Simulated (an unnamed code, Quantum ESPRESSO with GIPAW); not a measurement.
# Geometry and NMR shieldings of CO2

Aim: relax the atoms of CO2 and see how far that moves its NMR shieldings.

The geometry is computed with Quantum ESPRESSO with GIPAW 8.0dev (patched build); DFT, PBEsol, plane-wave PAW (pslibrary 1.0.0 recipes), relaxation.

### Step 1. The structure

Symmetry: P4_2/mnm, No. 136, tetragonal system. The conventional cell has a = 3.516 Å, b = 3.516 Å, c = 4.104 Å, α = 90.00°, β = 90.00°, γ = 90.00°. O has 1 C at 1.14 Å nearest. C has 2 O at 1.14 Å nearest. Farther neighbours and most contacts between anions are not listed.

### Step 2. Relaxation

The atoms that the input leaves free are moved downhill until their forces fall under the threshold; the cell stays fixed.

Input file relax.in:

```
&control
  calculation = 'relax'
  prefix = 'x'
  outdir = './tmp/'
  pseudo_dir = './'
  nstep = 50
  forc_conv_thr = 6.0d-04
  etot_conv_thr = 1.0d-05
/
&system
  ibrav = 0
  nat = 6
  ntyp = 2
  ecutwfc = 50
  ecutrho = 330
  nbnd = 16
/
&electrons
  conv_thr = 1.0d-08
  mixing_beta = 0.7
  electron_maxstep = 100
/
&ions
/
ATOMIC_SPECIES
  O 15.999 O.pbesol-n-kjpaw_psl.1.0.0-gipaw.UPF
  C 12.011 C.pbesol-n-kjpaw_psl.1.0.0-gipaw.UPF
CELL_PARAMETERS angstrom
  3.51610000 0.00000000 0.00000000
  0.00000000 3.51610000 0.00000000
  0.00000000 0.00000000 4.10430000
ATOMIC_POSITIONS crystal
  O 0.73000000 0.27000000 0.50000000
  O 0.77000000 0.77000000 0.00000000
  O 0.27000000 0.73000000 0.50000000
  O 0.23000000 0.23000000 0.00000000
  C 0.50000000 0.50000000 0.50000000
  C 0.00000000 0.00000000 0.00000000
K_POINTS automatic
  4 4 4 0 0 0
```

Started as:

```console
$ mpirun -np 4 pw.x -nk 4 -in relax.in > relax.out
```

Log:

```text
using ibrav=0 with symmetry is DISCOURAGED, use correct ibrav instead

     bravais-lattice index     =            0
     lattice parameter (alat)  =       6.6445  a.u.
     unit-cell volume          =     342.4192 (a.u.)^3
     number of atoms/cell      =            6
     number of atomic types    =            2
     number of electrons       =        32.00
     number of Kohn-Sham states=           16
     kinetic-energy cutoff     =      50.0000  Ry
     charge density cutoff     =     330.0000  Ry
     scf convergence threshold =      1.0E-08
     mixing beta               =       0.7000
     number of iterations used =            8  plain     mixing
     energy convergence thresh.=      1.0E-05
     force convergence thresh. =      6.0E-04
     Exchange-correlation= SLA-PW-PSX-PSC
                           (   1   4  10   8   0   0   0)
     nstep                     =           50

     celldm(1)=   6.644466  celldm(2)=   0.000000  celldm(3)=   0.000000
     celldm(4)=   0.000000  celldm(5)=   0.000000  celldm(6)=   0.000000

     crystal axes: (cart. coord. in units of alat)
               a(1) = (   1.000000   0.000000   0.000000 )
               a(2) = (   0.000000   1.000000   0.000000 )
               a(3) = (   0.000000   0.000000   1.167288 )

     reciprocal axes: (cart. coord. in units 2 pi/alat)
               b(1) = (  1.000000  0.000000  0.000000 )
               b(2) = (  0.000000  1.000000  0.000000 )
               b(3) = (  0.000000  0.000000  0.856687 )

     PseudoPot. # 1 for O  read from file:
     ./O.pbesol-n-kjpaw_psl.1.0.0-gipaw.UPF

     PseudoPot. # 2 for C  read from file:
     ./C.pbesol-n-kjpaw_psl.1.0.0-gipaw.UPF

     atomic species   valence    mass     pseudopotential
     O                 6.00    15.99900     O ( 1.00)
     C                 4.00    12.01100     C ( 1.00)

     16 Sym. Ops., with inversion, found ( 8 have fractional translation)

   Cartesian axes

     site n.     atom                  positions (alat units)
         1        O      tau(   1) = (   0.7300000   0.2700000   0.5836438  )
         2        O      tau(   2) = (   0.7700000   0.7700000   0.0000000  )
         3        O      tau(   3) = (   0.2700000   0.7300000   0.5836438  )
         4        O      tau(   4) = (   0.2300000   0.2300000   0.0000000  )
         5        C      tau(   5) = (   0.5000000   0.5000000   0.5836438  )
         6        C      tau(   6) = (   0.0000000   0.0000000   0.0000000  )

     number of k points=    18
                       cart. coord. in units 2pi/alat
        k(    1) = (   0.0000000   0.0000000   0.0000000), wk =   0.0312500
        k(    2) = (   0.0000000   0.0000000   0.2141717), wk =   0.0625000
        k(    3) = (   0.0000000   0.0000000  -0.4283434), wk =   0.0312500
        k(    4) = (   0.0000000   0.2500000   0.0000000), wk =   0.1250000
        k(    5) = (   0.0000000   0.2500000   0.2141717), wk =   0.2500000
        k(    6) = (   0.0000000   0.2500000  -0.4283434), wk =   0.1250000
        k(    7) = (   0.0000000  -0.5000000   0.0000000), wk =   0.0625000
        k(    8) = (   0.0000000  -0.5000000   0.2141717), wk =   0.1250000
        k(    9) = (   0.0000000  -0.5000000  -0.4283434), wk =   0.0625000
        k(   10) = (   0.2500000   0.2500000   0.0000000), wk =   0.1250000
[...]
k(   14) = (   0.2500000  -0.5000000   0.2141717), wk =   0.2500000
        k(   15) = (   0.2500000  -0.5000000  -0.4283434), wk =   0.1250000
        k(   16) = (  -0.5000000  -0.5000000   0.0000000), wk =   0.0312500
        k(   17) = (  -0.5000000  -0.5000000   0.2141717), wk =   0.0625000
        k(   18) = (  -0.5000000  -0.5000000  -0.4283434), wk =   0.0312500

     Dense  grid:    34741 G-vectors     FFT dimensions: (  40,  40,  48)

     Smooth grid:    16315 G-vectors     FFT dimensions: (  30,  30,  36)

     Check: negative core charge=   -0.000010

     Initial potential from superposition of free atoms

     starting charge      31.9999, renormalised to      32.0000
     Starting wfcs are   24 randomized atomic wfcs

     Self-consistent Calculation

     iteration #  1     ecut=    50.00 Ry     beta= 0.70
     Davidson diagonalization with overlap
     ethr =  1.00E-02,  avg # of iterations =  2.6

     total energy              =    -200.17922730 Ry
     estimated scf accuracy    <       0.82584390 Ry

     iteration #  2     ecut=    50.00 Ry     beta= 0.70
     Davidson diagonalization with overlap
     ethr =  2.58E-03,  avg # of iterations =  6.5

     total energy              =    -200.68274383 Ry
     estimated scf accuracy    <       0.25747878 Ry

     iteration #  3     ecut=    50.00 Ry     beta= 0.70
     Davidson diagonalization with overlap
     ethr =  8.05E-04,  avg # of iterations =  3.6

     total energy              =    -200.66401073 Ry
     estimated scf accuracy    <       0.09404338 Ry

     iteration #  4     ecut=    50.00 Ry     beta= 0.70
     Davidson diagonalization with overlap
     ethr =  2.94E-04,  avg # of iterations =  7.8

     total energy              =    -200.73236242 Ry
     estimated scf accuracy    <       0.12592960 Ry

     iteration #  5     ecut=    50.00 Ry     beta= 0.70
     Davidson diagonalization with overlap
     ethr =  2.94E-04,  avg # of iterations =  1.1

[...]
Forces acting on atoms (cartesian axes, Ry/au):

     atom    1 type  1   force =    -0.07346675    0.07346675   -0.00000000
     atom    2 type  1   force =     0.07346675    0.07346675    0.00000000
     atom    3 type  1   force =     0.07346675   -0.07346675    0.00000000
     atom    4 type  1   force =    -0.07346675   -0.07346675    0.00000000
[...]
Total force =     0.207795     Total SCF correction =     0.000235
     Energy error            =      4.9E-03 Ry
     Gradient error          =      7.3E-02 Ry/Bohr

     number of scf cycles    =   2
     number of bfgs steps    =   1

     energy             old  =    -200.7403998918 Ry
     energy             new  =    -200.7355462725 Ry

     CASE: energy            _new > energy            _old

     new trust radius        =       0.0369687778 bohr
     new conv_thr            =       0.0000000100 Ry

ATOMIC_POSITIONS (crystal)
O                0.7339342324        0.2660657676        0.5000000000
O                0.7660657676        0.7660657676       -0.0000000000
O                0.2660657676        0.7339342324        0.5000000000
O                0.2339342324        0.2339342324        0.0000000000
[...]
XML data file
     NEW-OLD atomic charge density approx. for the potential

     Check: negative core charge=   -0.000010

     Self-consistent Calculation

[...]
c_bands: 4 eigenvalues not converged on the other pools
[...]
End of self-consistent calculation
     [one-electron energies left out]

!    total energy              =    -200.74637851 Ry
     total all-electron energy =      -751.753652 Ry
[...]
The total energy is the sum of the following terms:
     one-electron contribution =     -39.79373690 Ry
     hartree contribution      =      38.48871568 Ry
     xc contribution           =     -38.48905370 Ry
     ewald contribution        =    -112.41125028 Ry
     one-center paw contrib.   =     -48.54105330 Ry

     convergence has been achieved in  23 iterations

     Forces acting on atoms (cartesian axes, Ry/au):

[...]
Total force =     0.006613     Total SCF correction =     0.000040
     Energy error            =      6.0E-03 Ry
     Gradient error          =      2.3E-03 Ry/Bohr

     number of scf cycles    =   3
     number of bfgs steps    =   1

     energy             old  =    -200.7403998918 Ry
     energy             new  =    -200.7463785084 Ry

     CASE: energy            _new < energy            _old

     new trust radius        =       0.0013679444 bohr
     new conv_thr            =       0.0000000004 Ry

ATOMIC_POSITIONS (crystal)
[...]
XML data file
     NEW-OLD atomic charge density approx. for the potential

     Check: negative core charge=   -0.000010

     Self-consistent Calculation

[...]
Threshold (ethr) on eigenvalues was too large:
     Diagonalizing with lowered threshold

[...]
total energy              =    -200.74638775 Ry
[...]
iteration # 15     ecut=    50.00 Ry     beta= 0.70
     Davidson diagonalization with overlap
     ethr =  6.77E-12,  avg # of iterations =  3.6

     total energy              =    -200.74638775 Ry
     estimated scf accuracy    <       0.00000002 Ry

     iteration # 16     ecut=    50.00 Ry     beta= 0.70
     Davidson diagonalization with overlap
     ethr =  6.77E-12,  avg # of iterations =  1.4

     total energy              =    -200.74638774 Ry
     estimated scf accuracy    <       0.00000002 Ry

     iteration # 17     ecut=    50.00 Ry     beta= 0.70
     Davidson diagonalization with overlap
     ethr =  6.77E-12,  avg # of iterations =  5.4

     total energy              =    -200.74638774 Ry
     estimated scf accuracy    <          3.8E-09 Ry

     iteration # 18     ecut=    50.00 Ry     beta= 0.70
     Davidson diagonalization with overlap
     ethr =  6.77E-12,  avg # of iterations =  3.3

     total energy              =    -200.74638774 Ry
     estimated scf accuracy    <          9.5E-10 Ry

     iteration # 19     ecut=    50.00 Ry     beta= 0.70
     Davidson diagonalization with overlap
     ethr =  2.97E-12,  avg # of iterations =  3.5

     End of self-consistent calculation
     [one-electron energies left out]

!    total energy              =    -200.74638774 Ry
     total all-electron energy =      -751.753661 Ry
     estimated scf accuracy    <          2.6E-10 Ry

     The total energy is the sum of the following terms:
     one-electron contribution =     -39.86472904 Ry
     hartree contribution      =      38.52120760 Ry
     xc contribution           =     -38.49419969 Ry
     ewald contribution        =    -112.36744642 Ry
     one-center paw contrib.   =     -48.54122020 Ry

     convergence has been achieved in  19 iterations

     Forces acting on atoms (cartesian axes, Ry/au):

[...]
atom    2 type  1   force =     0.00009656    0.00009656   -0.00000000
     atom    3 type  1   force =     0.00009656   -0.00009656   -0.00000000
     atom    4 type  1   force =    -0.00009656   -0.00009656   -0.00000000
     atom    5 type  2   force =     0.00000000    0.00000000    0.00000000
     atom    6 type  2   force =     0.00000000    0.00000000   -0.00000000

     Total force =     0.000273     Total SCF correction =     0.000041
     SCF correction compared to forces is large: reduce conv_thr to get better values
     Energy error            =      9.2E-06 Ry
     Gradient error          =      9.7E-05 Ry/Bohr

     bfgs converged in   4 scf cycles and   2 bfgs steps
     (criteria: energy <  1.0E-05 Ry, force <  6.0E-04 Ry/Bohr)

     End of BFGS Geometry Optimization

     Final energy             =    -200.7463877433 Ry

     File ./tmp/x.bfgs deleted, as requested
Begin final coordinates

ATOMIC_POSITIONS (crystal)
[...]
O                0.7662113448        0.7662113448       -0.0000000000
O                0.2662113448        0.7337886552        0.5000000000
O                0.2337886552        0.2337886552        0.0000000000
C                0.5000000000        0.5000000000        0.5000000000
C                0.0000000000        0.0000000000        0.0000000000
End final coordinates

     XML data file, charge density, pseudopotentials, collected wavefunctions

   JOB DONE.
```

Elapsed: 41 s, on 4 MPI ranks of Arm Neoverse V2, shared host; peak memory 0.29 GiB; 2.7 min of CPU time.

Relaxation path:

```
step  energy less that of the first step (eV)  largest force (eV/Å)
   1                                   0.0000                2.2125
   2                                   0.0660                2.6713
   3                                  -0.0813                0.0850
   4                                  -0.0815                0.0035
```

The atoms that moved most (Å):

```
atom      dx      dy     dz  length
  O2  -0.013  -0.013  0.000   0.019
  O1   0.013  -0.013  0.000   0.019
  O3  -0.013   0.013  0.000   0.019
  O4   0.013   0.013  0.000   0.019
```

The relaxed structure:

```cif
data_structure
_symmetry_space_group_name_H-M 'P 1'
_symmetry_Int_Tables_number 1
_cell_length_a 3.5161
_cell_length_b 3.5161
_cell_length_c 4.1043
_cell_angle_alpha 90.000
_cell_angle_beta 90.000
_cell_angle_gamma 90.000
_cell_volume 50.74
loop_
_atom_site_label
_atom_site_type_symbol
_atom_site_fract_x
_atom_site_fract_y
_atom_site_fract_z
_atom_site_occupancy
O1 O 0.73379 0.26621 0.50000 1
O2 O 0.76621 0.76621 0.00000 1
O3 O 0.26621 0.73379 0.50000 1
O4 O 0.23379 0.23379 0.00000 1
C5 C 0.50000 0.50000 0.50000 1
C6 C 0.00000 0.00000 0.00000 1
```

The relaxation ends 14 meV an atom lower, with a largest force of 0.0035 eV/Å.

### Step 3. Shieldings on the relaxed structure

The current that a uniform magnetic field induces gives the shielding at each nucleus.

pw.x and gipaw.x (a patched development version of Quantum ESPRESSO), PBEsol, 55 Ry, mesh 5×5×4.

Input file nmr.in:

```
&inputgipaw
  job = 'nmr'
  prefix = 'x'
  tmp_dir = './tmp/'
  restart_mode = 'from_scratch'
  verbosity = 'low'
  q_gipaw = 0.01
  spline_ps = .true.
  conv_threshold = 1.0d-11
  use_nmr_macroscopic_shape = .false.
  pawproj(1) = .true.
  pawproj(2) = .true.
/
```

Started as:

```console
$ mpirun -np 4 gipaw.x -in nmr.in > nmr.out
```

Log:

```text
[banner, memory and clock lines left out]
[a note of our patched build left out]

     Parallelizing q-star over 1 images

     IMPORTANT: XC functional enforced from input :
     Exchange-correlation= PBESOL
                           (   1   4  10   8   0   0   0)
     Any further DFT definition will be discarded
     Please, verify this is what you really want

     Check: negative core charge=   -0.000010
[...]
alpha_pv=     45.0983 eV

     spline_ps is .false., expect some extrapolation errors

     q-space interpolation up to    66.00 Rydberg

     GIPAW job: nmr
     NMR macroscopic correction: no
[...]
Computing the magnetic susceptibility     isolve=0    ethr=  0.1000E-10
     Starting from scratch
     k-point #    1 of    18      pool #  1    cpu time:       0.3
[...]
End of magnetic susceptibility calculation

     f-sum rule (1st term):
           -29.9706          0.0000          0.0000
             0.0000        -29.9706          0.0000
             0.0000          0.0000        -29.9426

[...]
Atom  4  O   pos: (  0.233789  0.233789  0.000000)  para_lq sigma:        -206.32
[...]
Atom  5  C   pos: (  0.500000  0.500000  0.583644)  para_lq sigma:         -27.45
[...]
Atom  6  C   pos: (  0.000000  0.000000  0.000000)  para_lq sigma:         -27.45
[...]
Total NMR chemical shifts in ppm: ---------------------------------------
     (adopting the Simpson convention for anisotropy and asymmetry)-----------

     Atom  1  O   pos: (  0.733789  0.266211  0.583644)  Total sigma:         113.17
[...]
O       1    anisotropy:    282.05    eta:    0.0655
[...]
Atom  2  O   pos: (  0.766211  0.766211  0.000000)  Total sigma:         113.17
[...]
Atom  3  O   pos: (  0.266211  0.733789  0.583644)  Total sigma:         113.17
[...]
Atom  4  O   pos: (  0.233789  0.233789  0.000000)  Total sigma:         113.17
[...]
Atom  5  C   pos: (  0.500000  0.500000  0.583644)  Total sigma:          36.01
[...]
C       5    anisotropy:    327.41    eta:    0.0253
[...]
Atom  6  C   pos: (  0.000000  0.000000  0.000000)  Total sigma:          36.01
[...]
```

Elapsed: 55 s, on 4 MPI ranks; peak memory 0.24 GiB.

Before and after:

```
site  atom no.  mean bond before (Å)  after (Å)  σ_iso before (ppm)  after (ppm)
   O         1                 1.144      1.163               130.7        113.2
   C         5                 1.144      1.163                39.8         36.0
```

### Step 4. Results

* σ_iso of O: 113.2 ppm
* σ_iso of C: 36.0 ppm

**Reading.** The largest change of shielding is -17.5 ppm, on O. The largest move of an atom is 0.019 Å in the cell's frame. In PBE checks against another PAW code, field gradients made this way came out (cores as stored) 4 to 9 % larger on O (three silicas and corundum) and 6 % smaller on Al (corundum alone). This build of gipaw.x prints that it is not audited and that its numbers are no references by themselves. The session's other runs are not shown; 1 of its 18 runs failed.

[Banner, clock, file and message-heading lines were taken out of the pw.x and gipaw.x logs.]

[Logs are printed without paths, hosts, clocks, repeated set-up lines and the standing remarks that a program may print on its own settings, such as how far it seeks lower states.]

[Hosts, paths, dates, database ids (printed as entryN), source tags and the programs' standing remarks are cut or masked in the printed files.]
